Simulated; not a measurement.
Records of electronic-structure calculations.

**Optical response of a layer of NiH2O2 (model structure)**

The cell holds 5 atoms: 1 Ni, 2 O and 2 H. Cell: a = 3.158 Å, b = 3.158 Å, c = 18.930 Å, α = 90.0°, β = 90.0°, γ = 60.0°. All Mg replaced by Ni in a single layer of MgH2O2. Vacuum lies along c.

```
method                                                : DFT, PBE, plane-wave PAW, default files, scalar-relativistic, independent-particle optical response without local fields (and 2 further levels or steps)
program                                               : unnamed code
settings of one run                                   : response mesh 15×15×1, line width 0.05 eV, cutoff 420 eV, Gaussian occupations, smearing width 0.02 eV, geometry relaxed, collinear spin, starting moments 1 0 0 0 0 μB
cost                                                  : 3 runs, 48 s in all on 4 threads of AMD EPYC 9R45, shared host (the runs of this entry)
notes                                                 : The run is spin-polarised, with a total moment of 2.00 μB a cell (absolute 2.04). Values taken over the cell’s volume include its vacuum. The program’s warnings: optics gap not shown off mesh and stability check not made. Excitons and phonon-assisted transitions are missing, and so are local fields; PBE gaps are as a rule too small, which pulls the onset down and the polarisability up. The magnetic state comes from one start and need not be the lowest.
gap on the path                                       : 1.09 eV
static polarisability along x                         : 1.34 Å
onset (0.5 % absorbance, or the direct gap if higher) : 1.71 eV
strongest absorbance peak                             : 5.40 eV
peak absorbance                                       : 9.36 %
```

At this level (PBE, independent particles) the NiH2O2 sheet has a static in-plane polarisability of 1.34 Å and absorbs 1.9 % of green light at normal incidence. The absorbance passes 0.5 % only at 1.71 eV, 0.62 eV above the least direct gap: the lowest transitions are weak or forbidden for this polarisation, or few states take part.

[Logs are printed without paths, hosts, clocks, repeated set-up lines and the standing remarks that a program may print on its own settings, such as how far it seeks lower states.]

[Hosts, paths, dates, database ids (printed as entryN), source tags and the programs' standing remarks are cut or masked in the printed files.]
